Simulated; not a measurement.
## HfO2 (Fm-3m): top mode with the field, highest of q along x, y and z against volume, fitted and tested on a withheld row

System: HfO2 (Fm-3m), 2 O and 1 Hf in the cell. From the study “HfO2 (Fm-3m): zone-centre modes under pressure”.

Method: DFT LDA, scalar-relativistic, plane waves, PAW; PAW set soft_1. Settings shared by all rows: cutoff 420 eV. These are harmonic frequencies at zero temperature: anharmonic shifts, linewidths and thermal expansion are left out. Spin-orbit coupling is left out, which can matter for the heavy elements here. The PAW files were made for PBE; the program adapts parts of them to the functional of the run, but their partial waves stay those of PBE, an approximation that was not tested in this session. Only the zone centre was solved, so an instability at another wavevector cannot show here.

Each row is one cell with its response, relaxed at fixed volume as far as symmetry leaves anything free; energies are extrapolated to zero smearing, and E0 is that at rest; shape and atoms are relaxed in each cell where symmetry leaves them free.

Results; the value marked ? is withheld:

```
volume (Å³/atom)  top mode with the field, highest of q along x, y and z (cm⁻¹)
          9.3847                                                          710.6
          9.5933                                                          693.4
          9.8018                                                          676.8
           10.01                                                          660.8
          10.219                                                          645.3
          10.323                                                          637.8
          10.427                                                          630.4
          10.636                                                          616.0
          10.845                                                              ?
          11.053                                                          588.7
```

**Question.** Fit the rows given and predict the top mode with the field, highest of q along x, y and z at volume = 10.845 Å³/atom.

**Law.** A mode with a constant Grüneisen parameter γ obeys ln ω = const − γ ln V, a straight line in u = ln(V/10.323). In symbols, ln ω = c0 + c1 u, with top mode with the field, highest of q along x, y and z in cm⁻¹.

**Fit.** Least squares on 9 rows: the means are -0.0170118 for u and 6.47709 for ln ω; the sums about the means are Sxx = 0.0212465 and Sxy = -0.024425. So c1 = Sxy/Sxx = -1.1496 and c0 = 6.47709 − c1 × (-0.0170118) = 6.45753.

```
volume (Å³/atom)          u    ln ω  computed     fit  computed − fit
          9.3847  -0.095294  6.5661     710.6  711.29           -0.69
          9.5933  -0.073309  6.5416     693.4  693.54           -0.14
          9.8018  -0.051808  6.5174     676.8  676.61            0.19
           10.01   -0.03079  6.4935     660.8  660.45            0.35
          10.219  -0.010126  6.4697     645.3  644.95            0.35
          10.323          0  6.4580     637.8  637.48            0.32
          10.427   0.010024  6.4464     630.4  630.18            0.22
          10.636    0.02987  6.4232     616.0  615.97            0.03
          11.053   0.068327  6.3779     588.7  589.33           -0.63
```

The slope gives γ = −c1 = 1.15: the frequency falls as the cell expands.

**Prediction.** At volume = 10.845 Å³/atom, u = 0.04933, the fit gives ln ω = 6.4008, so the law predicts 602.34 cm⁻¹. The computed value is 602.1 cm⁻¹, 0.24 below the prediction (under 0.1 % of it). The row lies between fitted rows, so this is an interpolation.

Measured cost of this study's runs, whether or not they are used above (LDA, HfO2, 3 atoms, cutoff 420 eV), all on 4 threads of Arm Neoverse V1, shared host:

| run | k-mesh | runs | wall time |
| --- | --- | --- | --- |
| cell relaxation | 6×6×6 | 1 | 2 s |
| cell relaxation | 8×8×8 | 2 | 1.6 to 2.1 s each |
| DFPT phonons and Raman tensors | 8×8×8 | 1 | 3.1 min |
| SCF | 8×8×8 | 9 | 0.64 to 0.69 s each |
| DFPT phonons | 8×8×8 | 9 | 11 to 22 s each |

[Logs are printed without paths, hosts, clocks, repeated set-up lines and the standing remarks that a program may print on its own settings, such as how far it seeks lower states.]

[Hosts, paths, dates, database ids (printed as entryN), source tags and the programs' standing remarks are cut or masked in the printed files.]
